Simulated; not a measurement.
# SrO (Fm-3m): V_O-V_Sr, q = −1, part 2 of 2

Aim: the structure, spin and electronic states of V_O-V_Sr in SrO (Fm-3m) with charge −1. The model is a cell of 54 host atoms with 1 O and 1 Sr taken out.

Plane-wave PAW DFT, r2SCAN; relaxation and single points of a defect supercell at fixed charge in a uniform background.

So far: The structure; Geometry, r2SCAN.

**3. Single point on the relaxed structure**

Level of this step: plane-wave PAW DFT, r2SCAN; single point of a charged defect supercell on the structure relaxed with r2SCAN; PAW set soft_1.

The relaxed structure is kept and the sampling changed to a 2×2×2 shifted mesh. This run also reports how far each state near the gap is spread, and the spin density at the nuclei.

The sampling is now a 2×2×2 shifted mesh.

Contents of qm1_M1.point/input.yaml:

```yaml
crystal:
  checkpoint: "../qm1_M1.relax.run"
  host: checkpoint
total_charge: -1
basis:
  ecutwfc: 500
  xc_grid: 2
hamiltonian:
  xc: r2scan
  pseudopotentials: { kind: paw, paw: { folder: soft_1 } }
kpoints:
  mp_grid: { grid: [2, 2, 2], shift: [0.5, 0.5, 0.5] }
magnetization:
  spin_polarized: true
  initial_magnetization: 1
  spin_locking: { lock_magnetization: hard }
scf:
  occupations: { method: fermi_dirac, width: 0.01 }
  max_iter: 80
output:
  forces: true
  eigenvalues: true
  charged_corrections:
    epsilon: 3.86
    static_epsilon: 21.43
    defect_position: [0.583333, 0.583333, 0.416667]
  eigenstates: { localisation: true }
  populations: true
  efg: {}
checkpoint:
  read: "../qm1_M1.relax.run"
  write: "../qm1_M1.point.run"
  compress: false
  write_wavefunctions: false
  write_every: 100000
```

Command:

```console
> dft run input.yaml --threads 4 --pin off --max-ram 15073MiB --backend cpu --events-out ev --progress --plain --runs-dir out
```

Numbers of over 12 decimals in the logs are rounded to 6 here.

Output:

```text
[...]
crystal.checkpoint: the structure is that of <dir>, a `relax` run, at its step 4: its result, under r2scan at a charge of -1 e; 52 atoms read, 0 with a starting moment; crystal.structure_sha256 for this input is
Sr: output.efg is read without spin–orbit coupling, which moves field gradients at and beside such atoms by some per cent and up to a factor of two; PAW files take it under magnetization.noncollinear and magnetization.spin_orbit
[...]
Crystal: 52 atoms, lattice volume = 927.516 Å³
Basis set: ecut = 500 eV, 23505 PW (Γ), exchange–correlation on 160×160×160 points (8 copies of the dense FFT grid, shifted against one another)
Bands: 261, of which v1, the nominal top of the filled ones, is band 209 counted from 1 (208 counted from 0)
Symmetry: 1 space group operations
[...]
k-points: 4 of 8 (time reversal used)
[...]
Stability of the state it starts from, as read at its close in the collinear treatment: not read, because the mixer in use, unlike msr1, does not test its closes by its own steps (another_mixer); its run was given moments
Starting moments: Σ|m| = 1 μB on 52 of 52 sites; this step starts from the density that it was given
[...]
SCF iter   1: F=—  HF=-107291.196106 eV  |F-HF|=—  |Δ(HF+E_count)|=         —  Δρ=2.51e-4 (↑2.47e-4 ↓2.51e-4)  dr2=2.47e-3  dr2_τ=2.99e-5  dr2_m=3.79e-5  M=1.000 μB ∫|m|=1.035 μB  β_m=1.20  ethr=3.49e-7  ⟨swp⟩=10.1  Hψ=20309  notcnv=0  defer=39
eigensolver tolerance schedule calibrated: the retry pair's looser diagonalisation under-reported the residual by θ = 0.41 (0.10/decade); [...]
[...]
SCF iter   2: F=—  HF=-107291.195846 eV  |F-HF|=—  |Δ(HF+E_count)|=   2.60e-4  Δρ=1.06e-4 (↑1.03e-4 ↓1.06e-4)  dr2=5.14e-4  dr2_τ=7.95e-6  dr2_m=9.30e-7  M=1.000 μB ∫|m|=1.036 μB  β_m=1.20  ethr=3.49e-7  ⟨swp⟩=2.5  Hψ=3271  notcnv=0  defer=107  κ⁻¹=1.0e0(r=1)
[...]
SCF iter   8: F=-107291.197343 eV  HF=-107291.197343 eV  |F-HF|=1.20e-8  |Δ(HF+E_count)|=   8.80e-9  Δρ=1.12e-6 (↑1.10e-6 ↓1.12e-6)  dr2=3.46e-8  dr2_τ=4.37e-10  dr2_m=3.94e-10  M=1.000 μB ∫|m|=1.037 μB  ethr=1.83e-11  ⟨swp⟩=4.0  Hψ=6043  notcnv=0
SCF 1 converged in 8 iterations: F = -107291.197343 eV  dr2 = 3.46e-8
[...]
this state was not tested for a lower state beside it, because the mixer in use, unlike msr1, does not test its closes by its own steps (another_mixer; see scf.mixing.algorithm and scf.lower_state_search)
SCF converged after 8 iterations
Magnetization: 1.0000 μB (209.0000 up, 208.0000 down)
Absolute magnetization: 1.0353 μB (∫|ρ↑−ρ↓|, with the PAW one-centre terms)
[...]
Per-site moments (μB) at R_I (Å): [(0.000140791, 1.059471), (0.00743362, 1.013050), (0.000141292, 1.059841), [... 49 left out ...]
Free energy (F): -107291.197343 eV
[...]
Internal energy: -107291.197343 eV  (E = F + TS)
E sigma→0 (E₀):  -107291.197343 eV
Fermi energy:    9.964650 (↑ 10.197647, ↓ 8.956434) eV
[...]
--- Forces (eV/Å), atoms counted from 1 ---
  atom   1  Sr     0.00514420     0.00518948     0.00330986
  atom   2  O      0.00950825     0.00985263     0.02181755
  [... 12 atoms left out ...]
  atom  15  Sr     0.00141589     0.00031964     0.00024857
  [... 12 atoms left out ...]
  atom  28  Sr     0.00336250     0.00359544     0.00176403
  [... 1 atom left out ...]
  atom  30  Sr     0.00697915     0.02360480     0.00604813
  [... 1 atom left out ...]
  atom  32  Sr    -0.02624125    -0.00665114    -0.00960654
  atom  33  O      0.00296294     0.00235573    -0.00082760
  [... 1 atom left out ...]
  atom  35  O      0.00280022    -0.00229901     0.00713157
  [... 6 atoms left out ...]
  atom  42  Sr     0.02333842     0.00692646     0.00504465
  [... 1 atom left out ...]
  atom  44  Sr    -0.00675077    -0.02581752    -0.01015278
  atom  45  O      0.00249857     0.00241575    -0.00131145
  [... 1 atom left out ...]
  atom  47  O     -0.00173716     0.00214837     0.00758311
  [... 5 atoms left out ...]
  max |Σ_I F_I| component: 1.24e-2 eV/Å
--- PAW observables at the nuclei: V_zz in 10²¹ V/m², potentials from the cell's mean, atoms counted from 1 ---
  [... 28 lines on atoms farther from the defect left out ...]
  atom  15  Sr V_zz =    -2.749711   η = 0.2299   by run symmetry: allowed
            electrostatic potential = -5510.753269 V   contact ρ = 414135.760557 e/Å³   contact ρ_s (e/Å³): all electrons +0.010538, valence +0.010533
  [... 24 lines on atoms farther from the defect left out ...]
  atom  28  Sr V_zz =    -2.778163   η = 0.2269   by run symmetry: allowed
[...]
atom  30  Sr V_zz =    +6.641823   η = 0.4503   by run symmetry: allowed
[...]
atom  32  Sr V_zz =    +6.604415   η = 0.4419   by run symmetry: allowed
[...]
atom  33  O  V_zz =    -0.749710   η = 0.0213   by run symmetry: allowed
[...]
atom  35  O  V_zz =    -0.749297   η = 0.0357   by run symmetry: allowed
[...]
atom  42  Sr V_zz =    +6.645432   η = 0.4501   by run symmetry: allowed
[...]
atom  44  Sr V_zz =    +6.607715   η = 0.4419   by run symmetry: allowed
[...]
atom  45  O  V_zz =    -0.751115   η = 0.0178   by run symmetry: allowed
[...]
atom  47  O  V_zz =    -0.750663   η = 0.0379   by run symmetry: allowed
[...]
--- Charged-cell corrections in eV (Makov–Payne, q = -1.000 e, ε = 3.860 of the electrons, 21.430 with the ions) ---
[...]
E_corr1          = +0.552417  (monopole, q²α_M/2εL)
  F Makov-Payne    = n/a  (the rows are of the electrons' constant alone; dft place-levels tells what screens the charge)
[...]
--- Band table (eV; the first three rows and the last of 8) ---
[...]
[... further k-points left out ...]
--- Löwdin populations: 52 sites ---
  site symbol       q [e]    m [muB]
     0     Sr      8.3341     0.0010
     1      O      7.3906     0.0088
  [... 12 atoms left out ...]
    14     Sr      8.3301     0.0013
  [... 12 atoms left out ...]
    27     Sr      8.3301     0.0014
  [... 1 atom left out ...]
    29     Sr      8.4030     0.1021
  [... 1 atom left out ...]
    31     Sr      8.4030     0.1020
    32      O      7.3896     0.0048
  [... 1 atom left out ...]
    34      O      7.3894     0.0048
  [... 6 atoms left out ...]
    41     Sr      8.4031     0.1021
  [... 1 atom left out ...]
    43     Sr      8.4030     0.1020
    44      O      7.3895     0.0048
  [... 1 atom left out ...]
    46      O      7.3894     0.0048
  [... 5 atoms left out ...]
  spilling = 0.019232 (of n_electrons = 417.000000)
```

Wall time 4.4 min (4 threads of Arm Neoverse V2, shared host); peak memory 6.2 GiB; 17 min of CPU time.

Under r2SCAN at a 2×2×2 shifted mesh the largest force component on this structure is 0.03 eV/Å.

States next to the filling edge at the first k-point, on the run's own zero (eigenstates.tsv). The participation number counts the atoms that a state is spread over, of 52; bands count from 0.

```
spin  band  energy (eV)  occupation  participation  largest share on  share
down   202        6.918        1.00           12.9               O35   0.14
down   203        6.935        1.00           18.4               O45   0.11
down   204        6.989        1.00           10.4               O29   0.23
down   205        7.006        1.00           10.3                O4   0.14
down   206        7.084        1.00           10.5               O29   0.17
down   207        7.206        1.00            7.6               O47   0.17
down   208       10.701        0.00           10.1              Sr48   0.14
down   209       11.383        0.00           43.1               Sr1   0.04
down   210       11.411        0.00           46.0              Sr15   0.03
down   211       11.433        0.00           45.4              Sr34   0.03
down   212       11.910        0.00           41.8              Sr48   0.06
  up   203        6.929        1.00           18.7               O45   0.11
  up   204        6.983        1.00            9.9               O29   0.25
  up   205        7.002        1.00           10.3                O4   0.14
  up   206        7.075        1.00           10.9               O29   0.16
  up   207        7.197        1.00            7.6               O47   0.17
  up   208        9.168        1.00            7.7              Sr48   0.18
  up   209       11.373        0.00           41.3              Sr34   0.04
  up   210       11.399        0.00           46.3              Sr51   0.03
  up   211       11.400        0.00           44.7              Sr48   0.04
  up   212       11.848        0.00           40.3              Sr48   0.06
  up   213       11.859        0.00           35.7              Sr48   0.09
```

Under r2SCAN at the first k-point of a 2×2×2 shifted mesh, the highest filled state is spin up, spread over 8 of 52 atoms, and the lowest empty one, 1.53 eV above it, is spin down, spread over 10 of 52 atoms.

Löwdin populations of the atoms near the centre, and their excess over far atoms of the same element, which can also hold differences between inequivalent host sites (the log counts sites from 0):

```
atom  distance from the centre (Å)  electrons  excess
Sr32                          2.95      8.403   0.068
Sr30                          2.96      8.403   0.068
Sr44                          2.96      8.403   0.068
Sr42                          2.96      8.403   0.068
 O35                          3.07      7.389   0.009
 O47                          3.07      7.389   0.009
 O33                          3.07      7.390   0.010
 O45                          3.08      7.390   0.010
```

The atoms' spheres hold 0.18 of the 1 μB, none over 0.03 μB.

Isotropic hyperfine couplings from the contact spin densities (Fermi contact term with core polarisation, no dipolar part), the largest:

```csv
atom,isotope,distance from the centre (Å),contact spin density (e/Å³),A (MHz)
Sr48,87Sr,3.95,2.21,-63.5
Sr42,87Sr,2.96,1.71,-49.3
Sr30,87Sr,2.96,1.71,-49.3
Sr44,87Sr,2.96,1.71,-49.3
Sr32,87Sr,2.95,1.71,-49.3
O2,17O,6.41,0.0710,-6.4
O12,17O,5.31,0.0541,-4.9
O24,17O,5.31,0.0540,-4.9
O8,17O,5.32,0.0540,-4.8
O20,17O,5.32,0.0540,-4.8
```

From the caveats of place-levels on the r2SCAN run of this state at a 2×2×2 shifted mesh, each cut to its opening words:

- charge −1 (1 μB): its alignment with the host at atomic sites is doubtful: the cell is too small to show whether the defect's potential has decayed: take a larger one
- charge −1 (1 μB): the far atoms show a dipole or second moment of the defect's charge, for which the correction takes or leaves out 2.465 eV: further moments aren't read, and [...]
- charge −1 (1 μB): flagged: stability check not made

**4. What came out**

- charge: −1
- total moment: 1.00 μB, locked in the input
- energy gained in the first finished relaxation of this state as set up: 2.38 eV, from the randomly displaced start
- largest displacement from the ideal sites: 0.22 Å
- atoms nearest to the centre: Sr 2.95, Sr 2.96, Sr 2.96, Sr 2.96, O 3.07, O 3.07, O 3.07, O 3.08 Å
- correction by place-levels, image charge and alignment (r2SCAN): 0.56 eV
- highest filled state at the first k-point: spin up, spread over 8 of 52 atoms
- lowest empty state at the first k-point: 1.53 eV above it, spin down, spread over 10 of 52 atoms
- largest contact hyperfine coupling: -64 MHz (87Sr, Sr48)

In words: At charge −1 the cell relaxes by 2.38 eV from its start (a figure that depends in part on that start) in its first finished relaxation; after the last one (r2SCAN) atoms stand up to 0.22 Å from the ideal sites; at the first k-point the highest filled state is spread over 8 of 52 atoms and the lowest empty one lies 1.53 eV above it. place-levels (r2SCAN) holds charge −1 at 1 μB, and puts (0/−1) at 2.31 eV above the valence top, with a gap of 3.80 eV. The energy fell by 2.382 eV from the randomly displaced start; against the sites as typed, O33 ends farthest off, by 0.22 Å, once the mean shift is taken out. Against a neutral run at the same places, place-levels reads the difference in charge as narrow (0.64 Å where it is widest against the cell, wide from 1.55 Å); the carrier so read can be that of either run. What this leaves open: r2SCAN makes the gap too small and tends to spread out bound carriers.

[Logs are printed without paths, hosts, clocks, repeated set-up lines and the standing remarks that a program may print on its own settings, such as how far it seeks lower states.]

[Hosts, paths, dates, database ids (printed as entryN), source tags and the programs' standing remarks are cut or masked in the printed files.]

[A defect's name tells the site on which it was built; relaxed atoms can leave that site.]

[For some hosts the program warned that the k-mesh of the response run may be too coarse for force constants and the static dielectric constant; such warnings are not shown here.]
